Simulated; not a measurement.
## Optical response of a layer of CrBr2 (model structure)

Aim: how much light one layer of CrBr2 (model structure) absorbs, and at which energies. The structure is a model built here, which may or may not match a known phase.

Calculated with an electronic-structure code; DFT, PBE+U, plane-wave PAW, default files, scalar-relativistic, independent-particle optical response without local fields.

This is a report of a sequence of runs, with most program output left out.

**1. The structure**

The cell holds 3 atoms: 2 Br and 1 Cr. Cell: a = 3.765 Å, b = 3.765 Å, c = 29.783 Å, α = 90.0°, β = 90.0°, γ = 120.0°. All I replaced by Br in a single layer of CrI2. Vacuum lies along c. The height across the vacuum is the one that the program set for its solve, not the one typed.

**2. Relaxation**

The structure was built or cut out here, so it is relaxed before any spectrum is computed.

This step: DFT, PBE+U, plane-wave PAW, default files, scalar-relativistic, relaxation.

input.yaml reads:

```yaml
crystal:
  lattice:
    - [3.76483506, 0.0, 0.0]
    - [-1.88241753, 3.26044281, 0.0]
    - [0.0, 0.0, 19.25887992]
  atoms:
    - { symbol: Br, position: [0.0, 0.0, 0.42233181] }
    - { symbol: Br, position: [0.66666667, 0.33333333, 0.57766819] }
    - { symbol: Cr, position: [0.33333333, 0.66666667, 0.49974638], spin: 3.0 }
  periodic: [true, true, false]
magnetization:
  spin_polarized: true
kpoints:
  mp_grid: { grid: [8, 8, 1] }
scf:
  occupations: { method: fermi_dirac, width: 0.05 }
hamiltonian:
  xc: pbe
  pseudopotentials: { kind: paw }
  hubbard: [{ species: Cr, l: d, u_eff: 3.7 }]
output:
  forces: true
  stress: true
relax:
  f_tol: 0.02
  max_steps: 50
  cell: {}
```

Launch:

```
dft run input.yaml --threads 4 --pin off --max-ram 8192MiB --backend cpu --events-out ev --progress --plain --runs-dir out
```

Elapsed: 2.2 min, on 4 threads of Intel Xeon Platinum 8488C (Sapphire Rapids), shared host; peak memory 1.5 GiB; 8.3 min of CPU time.

With the open boundary the program solves in a cell lengthened to 29.8 Å along the normal; volumes below are of that cell.

The steps of the relaxation:

| step | energy less that of the first step (eV) | largest force component (eV/Å) | volume (Å³) |
| --- | --- | --- | --- |
| 1 | 0.0000 | 0.4117 | 365.59 |
| 2 | -0.0417 | 0.1736 | 375.67 |
| 3 | -0.0557 | 0.0496 | 382.98 |
| 4 | -0.0595 | 0.0053 | 390.47 |
| 5 | -0.0596 | 0.0020 | 391.76 |
| 6* | -0.0605 | 0.0020 | 391.76 |
| 7 | -0.2907 | 0.5467 | 391.76 |
| 8 | -0.3929 | 0.0415 | 393.41 |
| 9 | -0.3984 | 0.0518 | 394.72 |
| 10 | -0.4054 | 0.0093 | 398.84 |
| 11* | -0.4058 | 0.0093 | 398.84 |
| 12 | -0.4058 | 0.0003 | 399.21 |
| 13* | -0.4058 | 0.0003 | 399.21 |
| 13* | -0.4058 | 0.0003 | 399.21 |

Relaxation steps marked * repeat the geometry before them on a plane-wave basis chosen anew for their cell, so energy and pressure can jump there.

| cell as run | before | after | change |
| --- | --- | --- | --- |
| a (Å) | 3.765 | 4.068 | +8.1 % |
| b (Å) | 3.765 | 3.872 | +2.9 % |
| γ (°) | 120.00 | 121.69 | +1.4 % |

The atoms that moved most (Å, along periodic axes as changes of fractional coordinates times the final cell, across vacuum about the mean position):

| atom | dx | dy | dz | length |
| --- | --- | --- | --- | --- |
| Br1 | 0.000 | 0.116 | -0.005 | 0.116 |
| Br2 | 0.000 | -0.116 | 0.002 | 0.116 |

The relaxed structure:

```
Br Cr
1.0
     4.06801    0.00000    0.00000
    -2.03401    3.29493    0.00000
     0.00000    0.00000   29.78321
Br Cr
2 1
Direct
  0.01763 0.03525 0.27291
  0.64904 0.29808 0.37361
  0.33333 0.66667 0.32326
```

The relaxation ends with a largest force component of 3.1e-4 eV/Å.

**3. Ground state and bands**

First the ground state: is it a metal or has it a gap?

This step: DFT, PBE+U, plane-wave PAW, default files, scalar-relativistic, ground state.

The cell differs from the one that the last finished run ended in (c 29.783 → 18.000 Å).

input.yaml reads:

```yaml
crystal:
  lattice:
    - [4.0680132121, 0.0, 0.0]
    - [-2.0340066061, 3.2949311902, 0.0]
    - [0.0, 0.0, 18.0]
  atoms:
    - { symbol: Br, position: [0.0176269304, 0.0352538608, 0.4166902795] }
    - { symbol: Br, position: [0.6490386321, 0.2980772642, 0.5833097205] }
    - { symbol: Cr, position: [0.3333344375, 0.666668875, 0.4999984255], spin: 3.0 }
magnetization:
  spin_polarized: true
kpoints:
  mp_grid: { grid: [8, 8, 1] }
  band_path:
    path:
      - [0.0, 0.0, 0.0]
      - [-0.69053818, 0.34526909, 0.0]
      - [-0.30946182, -0.34526909, 0.0]
      - [0.0, -0.5, 0.0]
      - [0.0, 0.0, 0.0]
    npoints: 15
scf:
  occupations: { method: fermi_dirac, width: 0.05 }
  n_extra_bands: 9
hamiltonian:
  xc: pbe
  pseudopotentials: { kind: paw }
  hubbard: [{ species: Cr, l: d, u_eff: 3.7 }]
output:
  forces: true
  stress: true
  populations: true
  write_bands: true
  write_density: true
  write_potential: true
  elf: true
  volumetric_format: npy
```

Wall time 17 s (4 threads); peak memory 1.2 GiB.

Numbers from this step:

- free energy: -8944.8372 eV
- Fermi energy: -1.794 eV
- gap by band count: 1.164 eV
- magnetization: 4.000 μB
- absolute magnetization: 4.247 μB
- site moments: -0.04681, -0.04681, 3.616 μB
- electrons: 28
- symmetry operations: 4
- gap on the path: 1.153 eV

There is a gap, 1.15 eV on the path, so no carriers' term is needed.

Both spins together. The electronic bands at the labelled points (eV, zero at the Fermi level; v1 is the highest filled band, c1 the lowest empty one):

| point | v4 | v3 | v2 | v1 | c1 | c2 | c3 | c4 |
| --- | --- | --- | --- | --- | --- | --- | --- | --- |
| Γ | -2.04 | -1.99 | -1.98 | -0.56 | 0.97 | 2.97 | 2.97 | 3.49 |
| 0.47 of the way | -2.26 | -2.23 | -2.06 | -1.07 | 0.76 | 3.17 | 3.58 | 3.66 |
| X | -2.67 | -2.58 | -2.28 | -1.00 | 0.83 | 3.32 | 3.90 | 3.99 |
| 0.47 of the way | -2.69 | -2.64 | -2.45 | -0.76 | 0.98 | 3.13 | 3.36 | 4.04 |
| A1 | -2.67 | -2.58 | -2.28 | -1.00 | 0.83 | 3.32 | 3.90 | 3.99 |
| 0.47 of the way | -2.76 | -2.73 | -2.27 | -0.90 | 0.94 | 3.44 | 3.75 | 4.03 |
| Y | -2.77 | -2.69 | -2.39 | -0.69 | 0.97 | 3.27 | 3.65 | 3.89 |
| 0.53 of the way | -2.30 | -2.05 | -2.04 | -0.78 | 0.59 | 2.96 | 3.75 | 3.87 |
| Γ | -2.04 | -1.99 | -1.98 | -0.56 | 0.97 | 2.97 | 2.97 | 3.49 |

Spin density in the ca plane at fractional y = 0.035, with atoms of Br within 0.2 Å of it.

Values in units of 1e-2 e/Å³, 5 rows by 16 columns, each cell a mean:
```
 0.0  0.0  0.0  0.0  0.0  0.0 -0.2 -0.7  0.5  0.0  0.0  0.0  0.0  0.0  0.0  0.0
 0.0  0.0  0.0  0.0  0.0  0.0  0.1  2.2  2.2 -0.5  0.0  0.0  0.0  0.0  0.0  0.0
 0.0  0.0  0.0  0.0  0.0  0.0  0.3  4.0  3.0 -0.9  0.1  0.0  0.0  0.0  0.0  0.0
 0.0  0.0  0.0  0.0  0.0  0.0  0.0  0.8  1.4 -0.2  0.0  0.0  0.0  0.0  0.0  0.0
 0.0  0.0  0.0  0.0  0.0  0.0  0.0 -1.1  0.3  0.1  0.0  0.0  0.0  0.0  0.0  0.0
```
Atoms in or near the plane, at fractional coordinates: Br at (0.42, 0.02).

Electrostatic potential energy in the ca plane at fractional y = 0.035, with atoms of Br within 0.2 Å of it. With pseudopotentials it is smooth inside the atoms' cores, unlike the true potential.

Values in eV, 5 rows by 16 columns, each cell a mean:
```
  4   4   4   4   4   1 -18  -9   1   2   3   4   4   4   4   4
  4   4   4   4   4   3   0  -1  -2  -5   2   4   4   4   4   4
  4   4   4   4   4   3   2  -1  -4 -11   2   4   4   4   4   4
  4   4   4   4   4   3  -6  -3   0   0   3   4   4   4   4   4
  4   4   4   4   4   0 -20 -12   2   3   3   4   4   4   4   4
```
Atoms in or near the plane, at fractional coordinates: Br at (0.42, 0.02).

**4. Spectrum**

The spectrum is a sum over vertical transitions between filled and empty bands at the fixed density, so many empty bands are needed.

This step: DFT, PBE+U, plane-wave PAW, default files, scalar-relativistic, independent-particle optical response without local fields.

input.yaml, the sections that differ from step 3:

```yaml
kpoints:
  mp_grid: { grid: [8, 8, 1] }
scf:
  occupations: { method: gaussian, width: 0.02 }
output:
  optics:
    e_range: [0, 12]
    de: 0.05
    sigma: 0.1
    nscf_kmesh: { grid: [14, 14, 1] }
    bands: { spectra_wanted_up_to: 12 }
# crystal, magnetization, hamiltonian: as in step 3
```

It took 54 s on 4 threads; peak memory 2.3 GiB; 3.5 min of CPU time.

Numbers from this step:

```
magnetization                                         : 4 μB
static polarisability along x                         : 1.786 Å
onset (0.5 % absorbance, or the direct gap if higher) : 2.502 eV
strongest absorbance peak                             : 8.201 eV
peak absorbance                                       : 12.44 %
least direct gap on the mesh                          : 1.361 eV
bands summed                                          : 49
spectra valid up to                                   : 16.77 eV
program's estimate of the k-sum error in Im epsilon   : 0.04 %
electrons in the f-sum                                : 17.74
```

The absorbance of the free sheet by photon energy; read off at these points:

| photon energy (eV) | E ∥ x (%) | E ∥ y (%) |
| --- | --- | --- |
| 1.000 | 0 | 0 |
| 1.250 | 0.00682 | 0.00105 |
| 1.500 | 0.196 | 0.0876 |
| 1.750 | 0.213 | 0.745 |
| 2.000 | 0.0194 | 0.334 |
| 2.250 | 0 | 2.7e-5 |
| 2.500 | 0.476 | 0.0975 |
| 2.750 | 3.47 | 0.720 |
| 2.850 | 4.01 | 0.603 |
| 3.000 | 2.26 | 1.51 |
| 3.250 | 1.10 | 5.65 |
| 3.500 | 0.682 | 3.05 |
| 3.750 | 0.495 | 2.43 |
| 4.000 | 0.436 | 2.19 |
| 4.250 | 0.728 | 2.04 |
| 4.500 | 1.39 | 3.24 |
| 4.750 | 1.58 | 1.08 |
| 5.000 | 5.03 | 1.50 |
| 5.250 | 4.60 | 3.90 |
| 5.500 | 6.84 | 7.17 |
| 5.700 | 8.85 | 8.93 |
| 5.750 | 8.62 | 9.30 |
| 6.000 | 7.30 | 9.55 |
| 6.250 | 8.01 | 8.25 |
| 6.450 | 10.8 | 8.62 |
| 6.500 | 10.8 | 8.69 |
| 6.750 | 10.5 | 9.38 |
| 7.000 | 7.70 | 9.40 |
| 7.250 | 8.22 | 11.1 |
| 7.500 | 8.80 | 9.36 |
| 7.750 | 9.10 | 8.54 |
| 8.000 | 9.42 | 10.6 |
| 8.200 | 12.4 | 13.0 |
| 8.250 | 12.1 | 13.4 |
| 8.500 | 11.9 | 12.4 |
| 8.750 | 10.6 | 10.7 |
| 9.000 | 10.1 | 9.66 |
| 9.250 | 10.6 | 10.7 |
| 9.500 | 10.3 | 11.9 |
| 9.750 | 11.0 | 11.1 |
| 10.000 | 9.64 | 10.2 |
| 10.250 | 11.3 | 11.6 |
| 10.500 | 11.7 | 9.87 |
| 10.750 | 11.3 | 9.88 |
| 11.000 | 11.9 | 11.5 |
| 11.200 | 12.1 | 11.3 |
| 11.250 | 12.1 | 11.3 |
| 11.500 | 11.1 | 12.3 |
| 11.600 | 10.5 | 12.6 |
| 11.750 | 9.67 | 11.3 |
| 12.000 | 10.3 | 10.1 |

The Im polarisability per area has structure finer than the step of the table below, so its rows give means over 0.25 eV, whole bins alone (the curve runs from 0 to 12 eV). Peaks (eV: height): E ∥ x 2.800: 2.32, 5.050: 1.83, 5.700: 2.69, 6.450: 2.97, 8.200: 2.74, 10.350: 2.05; E ∥ y 3.250: 2.90, 4.400: 1.32, 5.850: 3.01, 7.300: 2.77, 8.250: 2.96, 9.600: 2.29, 11.550: 1.96.

Table of Im polarisability per area by photon energy; means over each step:

| photon energy (eV) | E ∥ x (Å) | E ∥ y (Å) |
| --- | --- | --- |
| 1.00 | 1.2e-5 | 0 |
| 1.25 | 0.0264 | 0.00518 |
| 1.50 | 0.189 | 0.111 |
| 1.75 | 0.176 | 0.656 |
| 2.00 | 0.0257 | 0.362 |
| 2.25 | 0.00117 | 0.00173 |
| 2.50 | 0.468 | 0.117 |
| 2.75 | 1.95 | 0.393 |
| 3.00 | 1.35 | 0.907 |
| 3.25 | 0.577 | 2.51 |
| 3.50 | 0.322 | 1.52 |
| 3.75 | 0.224 | 1.04 |
| 4.00 | 0.175 | 0.861 |
| 4.25 | 0.303 | 0.876 |
| 4.50 | 0.470 | 1.07 |
| 4.75 | 0.555 | 0.381 |
| 5.00 | 1.49 | 0.533 |
| 5.25 | 1.52 | 1.22 |
| 5.50 | 2.09 | 2.18 |
| 5.75 | 2.51 | 2.84 |
| 6.00 | 2.12 | 2.75 |
| 6.25 | 2.30 | 2.29 |
| 6.50 | 2.87 | 2.27 |
| 6.75 | 2.65 | 2.38 |
| 7.00 | 1.93 | 2.40 |
| 7.25 | 1.94 | 2.68 |
| 7.50 | 2.04 | 2.24 |
| 7.75 | 2.03 | 1.95 |
| 8.00 | 2.15 | 2.34 |
| 8.25 | 2.58 | 2.84 |
| 8.50 | 2.46 | 2.61 |
| 8.75 | 2.15 | 2.19 |
| 9.00 | 1.98 | 1.89 |
| 9.25 | 2.02 | 2.02 |
| 9.50 | 1.91 | 2.25 |
| 9.75 | 1.94 | 2.04 |
| 10.00 | 1.74 | 1.86 |
| 10.25 | 1.93 | 1.98 |
| 10.50 | 1.99 | 1.65 |
| 10.75 | 1.89 | 1.64 |
| 11.00 | 1.92 | 1.83 |
| 11.25 | 1.91 | 1.79 |
| 11.50 | 1.70 | 1.91 |
| 11.75 | 1.47 | 1.75 |

Re polarisability per area against photon energy:

| photon energy (eV) | E ∥ x (Å) | E ∥ y (Å) |
| --- | --- | --- |
| 0.0 | 1.79 | 1.96 |
| 0.5 | 1.81 | 1.98 |
| 1.0 | 1.88 | 2.07 |
| 1.5 | 2.00 | 2.38 |
| 2.0 | 2.02 | 1.59 |
| 2.5 | 3.18 | 2.61 |
| 3.0 | 0.965 | 3.52 |
| 3.5 | 1.49 | 1.21 |
| 4.0 | 1.95 | 1.66 |
| 4.5 | 2.31 | 1.41 |
| 5.0 | 3.13 | 2.81 |
| 5.5 | 2.83 | 3.34 |
| 6.0 | 1.77 | 1.34 |
| 6.5 | 1.32 | 1.27 |
| 7.0 | 0.590 | 1.12 |
| 7.5 | 0.874 | 0.237 |
| 8.0 | 1.05 | 0.929 |
| 8.5 | 0.311 | -0.0790 |
| 9.0 | 0.105 | -0.128 |
| 9.5 | -0.0648 | -0.0504 |
| 10.0 | -0.147 | -0.238 |
| 10.5 | -0.270 | -0.502 |
| 11.0 | -0.454 | -0.449 |
| 11.5 | -0.878 | -0.618 |
| 12.0 | -0.807 | -1.11 |

**5. Summary of results**

- gap on the path: 1.15 eV
- static polarisability along x: 1.79 Å
- onset (0.5 % absorbance, or the direct gap if higher): 2.50 eV
- strongest absorbance peak: 8.20 eV
- peak absorbance: 12.4 %

At this level (PBE+U, independent particles) the CrBr2 sheet has a static in-plane polarisability of 1.79 Å and absorbs 0.0 % of green light at normal incidence (E ∥ x). The absorbance passes 0.5 % only at 2.50 eV, 1.14 eV above the least direct gap: the lowest transitions are weak or forbidden for this polarisation, or few states take part. In the base run the highest peak of the absorbance is 12.4 % of normally incident light, at 8.20 eV (E ∥ x, up to 12 eV). Excitons and phonon-assisted transitions are missing, and so are local fields. In the base run ε includes the program's bounded estimate of what the bands above those summed add. The magnetic state comes from one start and need not be the lowest. In the base run the cell is 18.0 Å high, and the in-plane polarisability is (ε − 1) times that height over 4π; a run in another cell uses its own height.

[Logs are printed without paths, hosts, clocks, repeated set-up lines and the standing remarks that a program may print on its own settings, such as how far it seeks lower states.]

[Hosts, paths, dates, database ids (printed as entryN), source tags and the programs' standing remarks are cut or masked in the printed files.]
